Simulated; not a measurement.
# AlRh with Si on a Al site: spectral function in the small cell's zone, part 2 of 2

Wanted: the spectral function A(k,E) of AlRh with Si on a Al site along the parent's path.

DFT, r2SCAN, plane-wave PAW, default files, scalar-relativistic.

So far. Step 2 (The host crystal): The DOS rests on a finite mesh, so a small value at the Fermi level is uncertain. At the Fermi level the DOS is 0.41 states/eV a cell, and on the broadened curves Rh 4d holds 63 % of the total there.

### Step 4. Unfolding onto the small cell

The supercell folds the bands of 8 small cells together. Projecting each state on the small cell's wave vectors undoes that and gives the initial-state part of what angle-resolved photoemission maps, without matrix elements.

input.yaml reads:

```yaml
crystal:
  lattice:
    - [5.95464494, 0.0, 0.0]
    - [0.0, 5.95464494, 0.0]
    - [0.0, 0.0, 5.95464494]
  atoms:
    - { symbol: Rh, position: [0.2532289468, 0.2467710532, 0.2467710532] }
    - { symbol: Rh, position: [0.2532289468, 0.2467710532, 0.7532289468] }
    - { symbol: Rh, position: [0.2532289468, 0.7532289468, 0.2467710532] }
    - { symbol: Rh, position: [0.2532289468, 0.7532289468, 0.7532289468] }
    - { symbol: Rh, position: [0.7467710532, 0.2467710532, 0.2467710532] }
    - { symbol: Rh, position: [0.7467710532, 0.2467710532, 0.7532289468] }
    - { symbol: Rh, position: [0.7467710532, 0.7532289468, 0.2467710532] }
    - { symbol: Rh, position: [0.7467710532, 0.7532289468, 0.7532289468] }
    - { symbol: Al, position: [0.0, 0.0, 0.0] }
    - { symbol: Al, position: [0.0, 0.0, 0.5] }
    - { symbol: Al, position: [0.0, 0.5, 0.0] }
    - { symbol: Al, position: [0.0, 0.5, 0.5] }
    - { symbol: Si, position: [0.5, 0.0, 0.0] }
    - { symbol: Al, position: [0.5, 0.0, 0.5] }
    - { symbol: Al, position: [0.5, 0.5, 0.0] }
    - { symbol: Al, position: [0.5, 0.5, 0.5] }
kpoints:
  mp_grid: { grid: [6, 6, 6] }
scf:
  occupations: { method: fermi_dirac, width: 0.05 }
  n_extra_bands: 18
hamiltonian:
  xc: r2scan
  pseudopotentials: { kind: paw }
output:
  forces: true
  stress: true
  dos:
    projected: true
    de: 0.05
    e_range: [-30, 12]
    method: { smearing: { sigma: 0.1, scheme: gaussian } }
  eigenstates:
    kpoints:
      - [0.0, 0.0, 0.0]
      - [0.0, 0.16666667, 0.0]
      - [0.0, 0.33333333, 0.0]
      - [0.0, 0.5, 0.0]
      - [0.0, -0.33333333, 0.0]
      - [0.0, -0.16666667, 0.0]
      # [... 31 more points ...]
      - [0.0, 0.0, 0.33333333]
      - [0.0, 0.0, 0.16666667]
    e_range: [-9.0, 4.0]
    unfold: { supercell_matrix: [[2, 0, 0], [0, 2, 0], [0, 0, 2]] }
```

Started as:

```sh
dft run input.yaml --threads 4 --pin off --max-ram 10240MiB --backend cpu --events-out ev --progress --plain --runs-dir out
```

Elapsed: 25 s, on 4 threads of AMD EPYC 7B13 (Zen 3), shared host; peak memory 1.6 GiB.

This step gave:

* pressure: -1.115 GPa
* share of occupied states in no projected shell: 0.011 of the occupied states in the window
* DOS at the Fermi level: 6.539 states/eV/cell

A(k,E), total over k along the path and E. Zero: Fermi level.

Values in eV⁻¹, 12 rows by 16 columns, each cell a mean:
```
0.06 0.13 0.02 0.03 0.04 0.29 0.04 0.01 0.06 0.24 1.22 0.46 0.02 0.33 0.96 0.07
0.02 0.40 0.07 0.05 0.05 0.43 0.03 0.02 0.03 0.05 0.53 0.88 0.09 0.35 0.76 0.05
0.05 0.47 0.92 0.78 0.33 0.26 0.04 0.04 0.02 0.27 0.26 0.72 0.92 0.64 0.80 0.14
0.08 0.08 0.11 0.25 0.71 0.05 0.06 0.07 0.03 0.15 1.67 0.52 0.20 0.82 1.24 1.46
2.08 0.97 0.90 0.19 0.12 0.12 1.36 1.86 0.09 1.22 0.24 0.75 0.59 0.58 0.36 0.68
0.88 0.94 0.27 1.26 1.61 1.79 1.46 1.12 1.77 1.32 0.06 0.85 1.19 0.14 0.27 0.80
0.12 1.17 1.90 2.40 2.35 1.53 0.29 0.12 1.28 0.24 0.09 0.26 0.98 1.10 0.30 1.26
0.23 0.86 1.02 0.38 0.55 0.79 0.52 0.27 1.54 0.37 0.06 0.12 1.08 0.62 0.18 1.67
1.77 0.92 0.10 0.49 0.57 0.92 1.50 1.73 0.52 1.06 0.14 0.90 0.45 0.10 0.80 0.26
0.07 0.30 0.22 0.41 0.10 0.11 0.07 0.07 0.05 0.84 2.56 1.41 0.46 1.23 1.43 0.09
0.03 0.05 1.37 0.91 0.66 0.18 0.03 0.03 0.03 0.67 0.29 0.64 1.18 0.91 0.66 0.73
0.02 0.25 0.33 0.20 0.22 0.34 0.02 0.01 0.25 0.16 0.05 0.07 0.18 0.23 0.07 0.19
```
Columns: k along the path (Å⁻¹) from 0 to 7.98 (not evenly spaced); rows upwards: E (eV) from -8.7 to 2.33.

Peaks of A(k,E) at the labelled points: for each region the eleven nearest the zero at most, each over 6 % of that point's highest, and the highest may be left out; weight and spread sum the levels within three half widths or 0.3 eV, so near peaks share levels. Peaks of the spectral function:

| point | weight on | E (eV) | A (1/eV) | weight near the peak | rms spread of levels (eV) |
| --- | --- | --- | --- | --- | --- |
| Γ | total | -5.36 | 6.262 | 1.975 | 0 |
| Γ | total | -2.02 | 9.349 | 2.957 | 0.01 |
| X | total | -7.8 | 3.168 | 0.976 | 0.008 |
| X | total | -7.36 | 1.023 | 0.835 | 0.102 |
| X | total | -7.12 | 2.255 | 0.835 | 0.102 |
| X | total | -4.6 | 3.226 | 0.992 | 0.019 |
| X | total | -3.74 | 3.516 | 1.806 | 0.088 |
| X | total | -3.6 | 3.905 | 1.977 | 0.128 |
| X | total | -1.8 | 3.14 | 0.999 | 0.028 |
| X | total | 0.14 | 3.141 | 0.982 | 0 |
| M | total | -7.72 | 2.166 | 0.67 | 0.011 |
| M | total | -7.38 | 0.683 | 0.163 | 0.047 |
| M | total | -4.86 | 3.207 | 1.001 | 0.028 |
| M | total | -3.74 | 0.94 | 0.17 | 0.045 |
| M | total | -3.24 | 7.897 | 2.789 | 0.045 |
| M | total | -2.9 | 3.849 | 0.992 | 0 |
| M | total | -0.68 | 3.168 | 0.994 | 0.009 |
| R | total | -6.58 | 9.112 | 2.867 | 0 |
| R | total | -0.6 | 6.28 | 1.971 | 0.005 |
| R | total | 1.3 | 2.866 | 0.881 | 0 |

The DOS has structure finer than the step of the table below, so its rows give means over 0.5 eV, whole bins alone (the curve runs from -13.8 to 4.72 eV). Peaks (eV: height): total -5.17: 19.2, -4.58: 16.1, -2.67: 25.0, 0.23: 12.8; Rh 4d -5.17: 15.0, -4.58: 13.7, -3.67: 19.3, -2.67: 22.1; Al 3p -5.58: 4.36, -4.17: 2.61, -3.48: 2.31, 0.23: 2.98; Al 3s -7.58: 2.57, -7.28: 3.08, 3.92: 3.42, 4.22: 3.53; Rh 5s -11.47: 0.768, -9.78: 1.09, -9.07: 0.760, 3.92: 2.83.

* holds the states left over by the projection beside any projected weight of its own. The DOS by E, zero at the Fermi level; means over each step; 7 of 8 lines; values in states/eV/cell:

| E (eV) | total | Rh 4d | Al 3p | Al 3s | Rh 5s | Si 3p | Rh 5p* |
| --- | --- | --- | --- | --- | --- | --- | --- |
| -13.0 | 0 | 0 | 0 | 0 | 0 | 0 | 0 |
| -12.5 | 0.00109 | 0 | 6.0e-6 | 2.4e-4 | 6.3e-4 | 0 | 0 |
| -12.0 | 0.398 | 0.00715 | 0.0243 | 0.0816 | 0.204 | 0.00144 | 0.00195 |
| -11.5 | 1.52 | 0.0526 | 0.242 | 0.236 | 0.580 | 0.00889 | 0.0156 |
| -11.0 | 1.92 | 0.133 | 0.455 | 0.162 | 0.468 | 0.00869 | 0.0299 |
| -10.5 | 0.367 | 0.0194 | 0.0876 | 0.0737 | 0.105 | 0.0109 | 0.00548 |
| -10.0 | 1.88 | 0.0944 | 0.447 | 0.539 | 0.547 | 0.0761 | 0.0291 |
| -9.5 | 1.98 | 0.185 | 0.477 | 0.531 | 0.442 | 0.0760 | 0.0359 |
| -9.0 | 3.05 | 0.378 | 0.818 | 0.872 | 0.570 | 0.179 | 0.0612 |
| -8.5 | 3.45 | 0.582 | 0.976 | 1.01 | 0.502 | 0.182 | 0.0711 |
| -8.0 | 5.11 | 1.48 | 1.25 | 1.49 | 0.454 | 0.252 | 0.100 |
| -7.5 | 8.46 | 3.87 | 1.45 | 2.40 | 0.275 | 0.295 | 0.132 |
| -7.0 | 5.15 | 2.57 | 0.980 | 1.04 | 0.134 | 0.352 | 0.0629 |
| -6.5 | 5.20 | 2.44 | 1.14 | 0.582 | 0.216 | 0.711 | 0.0705 |
| -6.0 | 7.74 | 4.47 | 1.90 | 0.328 | 0.302 | 0.625 | 0.0831 |
| -5.5 | 15.5 | 9.88 | 3.71 | 0.547 | 0.579 | 0.516 | 0.200 |
| -5.0 | 16.4 | 12.9 | 2.56 | 0.208 | 0.243 | 0.277 | 0.233 |
| -4.5 | 12.8 | 10.5 | 1.82 | 0.0322 | 0.0247 | 0.190 | 0.159 |
| -4.0 | 13.2 | 10.9 | 1.66 | 0.0478 | 0.193 | 0.293 | 0.172 |
| -3.5 | 21.0 | 18.0 | 2.02 | 0.130 | 0.267 | 0.308 | 0.257 |
| -3.0 | 24.2 | 21.5 | 1.71 | 0.136 | 0.426 | 0.189 | 0.290 |
| -2.5 | 22.0 | 19.2 | 1.79 | 0.124 | 0.258 | 0.196 | 0.410 |
| -2.0 | 11.1 | 9.41 | 1.08 | 0.0800 | 0.179 | 0.141 | 0.231 |
| -1.5 | 3.81 | 2.66 | 0.717 | 0.0573 | 0.0714 | 0.110 | 0.191 |
| -1.0 | 2.80 | 1.76 | 0.614 | 0.0373 | 0.115 | 0.0986 | 0.171 |
| -0.5 | 2.60 | 1.86 | 0.438 | 0.0374 | 0.0695 | 0.0950 | 0.103 |
| 0.0 | 7.78 | 5.17 | 1.71 | 0.0870 | 0.272 | 0.327 | 0.177 |
| 0.5 | 7.78 | 4.41 | 2.08 | 0.309 | 0.358 | 0.337 | 0.196 |
| 1.0 | 5.42 | 2.26 | 1.92 | 0.309 | 0.188 | 0.318 | 0.361 |
| 1.5 | 3.90 | 1.25 | 1.44 | 0.455 | 0.106 | 0.247 | 0.279 |
| 2.0 | 3.66 | 0.944 | 1.44 | 0.429 | 0.0590 | 0.240 | 0.430 |
| 2.5 | 2.62 | 0.552 | 0.975 | 0.498 | 0.0414 | 0.0933 | 0.245 |
| 3.0 | 4.20 | 0.659 | 1.49 | 0.622 | 0.204 | 0.223 | 0.461 |
| 3.5 | 2.80 | 0.481 | 0.485 | 0.501 | 0.753 | 0.0642 | 0.385 |
| 4.0 | 9.23 | 1.42 | 1.40 | 2.71 | 2.17 | 0.373 | 1.07 |

This run's widths, added to any smearing of the DOS itself: Gaussian 0.15 eV, Lorentzian 0.2 eV plus 0.03 an eV of depth. The intensity by binding energy, zero at the Fermi level; values in % of the maximum within 13 eV:

| binding energy (eV) | 21.2 eV | 100 eV | 400 eV | 1486.7 eV | 5414.7 eV |
| --- | --- | --- | --- | --- | --- |
| -1 | 1.06 | 1.32 | 1.07 | 1.07 | 1.10 |
| 0 | 8.69 | 12.2 | 8.81 | 8.75 | 8.91 |
| 1 | 12.4 | 17.1 | 12.6 | 12.6 | 13.0 |
| 2 | 49.9 | 52.7 | 50.0 | 50.0 | 50.1 |
| 3 | 99.2 | 99.8 | 99.3 | 99.3 | 99.4 |
| 4 | 57.8 | 64.4 | 58.0 | 57.8 | 57.8 |
| 5 | 59.6 | 73.2 | 60.1 | 59.8 | 60.3 |
| 6 | 26.2 | 46.8 | 27.1 | 26.9 | 28.4 |
| 7 | 15.0 | 34.2 | 16.0 | 16.1 | 18.3 |
| 8 | 9.73 | 33.4 | 11.1 | 11.4 | 15.3 |
| 9 | 3.35 | 20.2 | 4.41 | 4.74 | 8.25 |
| 10 | 1.45 | 12.0 | 2.18 | 2.48 | 5.21 |
| 11 | 0.978 | 11.5 | 1.91 | 2.27 | 5.14 |
| 12 | - | 4.18 | 0.797 | 0.966 | 2.26 |
| 13 | - | 1.04 | 0.343 | 0.368 | 0.576 |

Maxima picked by a test of local sharpness, so broad peaks and shoulders can be missing; peaks within 0.45 eV of a curve's cut are left out. Valence peaks, by row:

| photon energy (eV) | binding energy (eV) | height (% of the maximum within 13 eV) | main shell | its share (%) |
| --- | --- | --- | --- | --- |
| 21.2 | 7.35 | 17.7 | Rh 4d | 95.91 |
| 21.2 | 5.05 | 59.96 | Rh 4d | 99.19 |
| 21.2 | 2.85 | 100 | Rh 4d | 99.66 |
| 21.2 | 0.2 | 12.74 | Rh 4d | 98.76 |
| 100 | 11.15 | 11.95 | Si 3s | 47.44 |
| 100 | 7.45 | 44.41 | Al 3s | 37.11 |
| 100 | 5.2 | 75.83 | Rh 4d | 64.17 |
| 100 | 2.95 | 100 | Rh 4d | 83.52 |
| 100 | 0.2 | 18.15 | Rh 4d | 58.24 |
| 400 | 7.35 | 19.24 | Rh 4d | 87.72 |
| 400 | 5.1 | 60.52 | Rh 4d | 97.58 |
| 400 | 2.9 | 100 | Rh 4d | 99.04 |
| 400 | 0.2 | 12.93 | Rh 4d | 96.69 |
| 1487 | 7.35 | 19.53 | Rh 4d | 86.52 |
| 1487 | 5.1 | 60.28 | Rh 4d | 98.1 |
| 1487 | 2.9 | 100 | Rh 4d | 99.17 |
| 1487 | 0.2 | 12.84 | Rh 4d | 97.5 |
| 5415 | 11.15 | 5.453 | Rh 5s | 36.78 |
| 5415 | 7.45 | 23.22 | Rh 4d | 70.96 |
| 5415 | 5.1 | 61.06 | Rh 4d | 95.3 |
| 5415 | 2.9 | 100 | Rh 4d | 97.59 |
| 5415 | 0.2 | 13.17 | Rh 4d | 93.57 |

Shapes are the site's partial DOS without matrix elements, which overweights lines from ligand s bands. Table of intensity by emission energy less the core level's binding energy, zero at the Fermi level; read off at these points; values in % of the unpolarised maximum:

| emission energy less the core level's binding energy (eV) | Rh L-beta2 | Al K-beta | Al L2,3 | Si K-beta | Si L2,3 |
| --- | --- | --- | --- | --- | --- |
| -13.50 | 2.75 | 1.32 | 0.523 | 1.13 | 1.73 |
| -13.00 | 3.12 | 1.74 | 0.769 | 1.38 | 2.96 |
| -12.50 | 3.59 | 2.58 | 1.56 | 1.77 | 7.01 |
| -12.00 | 4.17 | 4.75 | 5.05 | 2.48 | 26.2 |
| -11.50 | 4.90 | 9.14 | 9.93 | 3.60 | 73.7 |
| -11.00 | 5.80 | 12.0 | 8.80 | 4.95 | 95.6 |
| -10.50 | 6.96 | 11.7 | 9.04 | 7.86 | 38.5 |
| -10.00 | 8.52 | 16.5 | 23.1 | 13.8 | 33.4 |
| -9.50 | 10.7 | 22.2 | 30.6 | 20.4 | 43.6 |
| -9.00 | 13.6 | 28.8 | 40.9 | 28.6 | 37.2 |
| -8.50 | 17.6 | 36.2 | 51.9 | 36.1 | 28.2 |
| -8.00 | 22.6 | 44.0 | 75.1 | 45.1 | 16.3 |
| -7.50 | 28.2 | 47.9 | 99.6 | 55.3 | 8.33 |
| -7.00 | 34.3 | 44.7 | 57.2 | 70.1 | 4.43 |
| -6.50 | 42.1 | 51.9 | 30.2 | 93.8 | 7.69 |
| -6.18 | 48.5 | 65.6 | 25.0 | 100.0 | 7.22 |
| -6.00 | 52.5 | 75.6 | 22.7 | 98.8 | 6.79 |
| -5.50 | 64.2 | 99.2 | 24.8 | 82.5 | 6.20 |
| -5.38 | 66.9 | 99.8 | 23.1 | 76.1 | 5.67 |
| -5.00 | 74.7 | 89.9 | 12.3 | 57.9 | 3.24 |
| -4.50 | 83.3 | 74.1 | 3.83 | 48.6 | 1.41 |
| -4.00 | 91.4 | 66.6 | 3.77 | 50.5 | 1.77 |
| -3.50 | 98.4 | 67.5 | 6.60 | 48.5 | 3.47 |
| -3.18 | 100.0 | 66.5 | 7.12 | 43.7 | 3.41 |
| -3.00 | 99.3 | 64.7 | 7.24 | 40.3 | 3.47 |
| -2.50 | 90.5 | 58.6 | 6.32 | 34.1 | 3.55 |
| -2.00 | 73.8 | 43.7 | 4.43 | 27.9 | 2.76 |
| -1.50 | 55.7 | 32.1 | 3.36 | 23.5 | 2.23 |
| -1.00 | 41.3 | 24.7 | 2.30 | 19.6 | 1.43 |
| -0.50 | 31.0 | 20.1 | 2.01 | 19.4 | 1.15 |
| 0.00 | 23.3 | 15.9 | 0.870 | 16.6 | 0.606 |
| 0.50 | 17.3 | 5.49 | 0.186 | 5.76 | 0.139 |
| 1.00 | 13.0 | 2.74 | 0.145 | 2.73 | 0.107 |

The spectra weight each projected shell by its atomic cross section (Dirac–Hartree–Slater) and angular factor, for unpolarised light with the analyser at 54.7° from the beam. Broadening, on top of any smearing of the DOS itself: a Gaussian of 0.15 eV and a Lorentzian of 0.2 eV plus 0.03 times the binding energy (full widths), Fermi edge at 77 K. Curves are cut 10 eV under the photon energy, above any shell that the free atom's threshold puts out of reach, or at the lower edge of the window: 11.2 eV at 21.2 eV, 13.8 eV at 100 eV, 13.8 eV at 400 eV, 13.8 eV at 1486.7 eV and 13.8 eV at 5414.7 eV. A star in tables and legends marks shells that hold the states left over by the projection (1.1 % of the filled ones), a stand-in for orbitals that the files don't project on. Dipole terms alone, which is rough above 3 keV; no background, satellites or final-state effects.

How the area divides among the shells (%):

| shell | 21.2 eV | 100 eV | 400 eV | 1486.7 eV | 5414.7 eV |
| --- | --- | --- | --- | --- | --- |
| Rh 5s | 0.0 | 1.9 | 0.4 | 0.9 | 4.4 |
| Rh 4d | 98.8 | 59.1 | 96.1 | 96.0 | 89.6 |
| Al 3s | 0.4 | 9.8 | 1.3 | 1.7 | 3.9 |
| Al 3p | 0.5 | 19.8 | 1.3 | 0.5 | 0.4 |
| Si 3s | 0.0 | 2.8 | 0.4 | 0.5 | 1.3 |
| Si 3p | 0.2 | 6.5 | 0.5 | 0.2 | 0.2 |

States with weight above 0.08 nearest the zero at Γ of the zone, within the window kept, -8.6 to 2.3 eV (levels that the program groups as degenerate share a row):

| E (eV) | weight, total |
| --- | --- |
| -5.37 | 1.98 |
| -2.01 | 2.95 |

States with weight above 0.08 nearest the zero at X of the zone, within the window kept, -8.6 to 2.3 eV (levels that the program groups as degenerate share a row):

| E (eV) | weight, total |
| --- | --- |
| -7.81 | 0.97 |
| -7.37 | 0.17 |
| -7.12 | 0.66 |
| -4.60 | 0.99 |
| -3.76 | 0.82 |
| -3.58 | 0.98 |
| -3.32 | 0.17 |
| -1.79 | 0.33 |
| -1.79 | 0.66 |
| 0.14 | 0.98 |

States with weight above 0.08 nearest the zero at M of the zone, within the window kept, -8.6 to 2.3 eV (levels that the program groups as degenerate share a row):

| E (eV) | weight, total |
| --- | --- |
| -7.72 | 0.66 |
| -7.37 | 0.16 |
| -4.86 | 0.99 |
| -3.76 | 0.16 |
| -3.32 | 0.82 |
| -3.24 | 0.98 |
| -3.21 | 0.99 |
| -2.89 | 0.99 |
| -0.69 | 0.98 |

States with weight above 0.08 nearest the zero at R of the zone, within the window kept, -8.6 to 2.3 eV (levels that the program groups as degenerate share a row):

| E (eV) | weight, total |
| --- | --- |
| -6.58 | 2.87 |
| -0.60 | 1.96 |
| 1.30 | 0.88 |

The largest force component on a free atom is 0.000 eV/Å, so the atoms are at rest for these settings too. At the Fermi level the DOS is 6.54 states/eV a cell, and on the broadened curves Rh 4d holds 68 % of the total there.

### Step 5. Summary of results

```
least gap of the main run, on its meshes and path                                                       : under 0.05 eV or none
weight of the stored levels near the edges (6 eV each way at most) held by levels of under half a state : 22 %, in 6.4 levels a point
strongest listed peak within 13 eV of the zero, at 1486.7 eV                                            : 2.9 eV binding, mostly Rh 4d
strongest listed peak within 13 eV of the zero, at 21.2 eV                                              : 2.9 eV binding, mostly Rh 4d
Rh 4d centre of the filled part                                                                         : -3.86 eV (8.5 states an atom)
```

In words: In AlRh with Si on a Al site, 71 % of the unfolded weight of the stored levels near the edges (6 eV each way at most) lies in levels of weight 0.8 or more, which follow one band of the small cell, and 22 % in levels under 0.5; close or degenerate levels can share a band's weight without a visible splitting, and the cell has no clear gap on its mesh. At 21.2 eV the valence spectrum has its highest listed peaks within 10.8 eV at 2.9 eV (Rh 4d) and 5.0 eV (Rh 4d). At 1486.7 eV the valence spectrum has its highest listed peaks within 13 eV at 2.9 eV (Rh 4d) and 5.1 eV (Rh 4d). The shell named is the one with most of the intensity, cross sections included, not always the one with most states there. The structure comes from a computed Materials Project entry, not from a measurement. Point labels of the unfolded spectra are those of the small cell's ideal zone; band tables of other cells use their own zones, and a strained cell shifts the points a little. One cell of 16 atoms and one direction of each star were sampled; over many such cells the split levels would merge into broadened bands.

[Logs are printed without paths, hosts, clocks, repeated set-up lines and the standing remarks that a program may print on its own settings, such as how far it seeks lower states.]

[Hosts, paths, dates, database ids (printed as entryN), source tags and the programs' standing remarks are cut or masked in the printed files.]

[Maps of the electrostatic potential energy from the program leave out the sawtooth potential of an applied field or a dipole correction, so their vacuum need not be flat; work functions include it.]
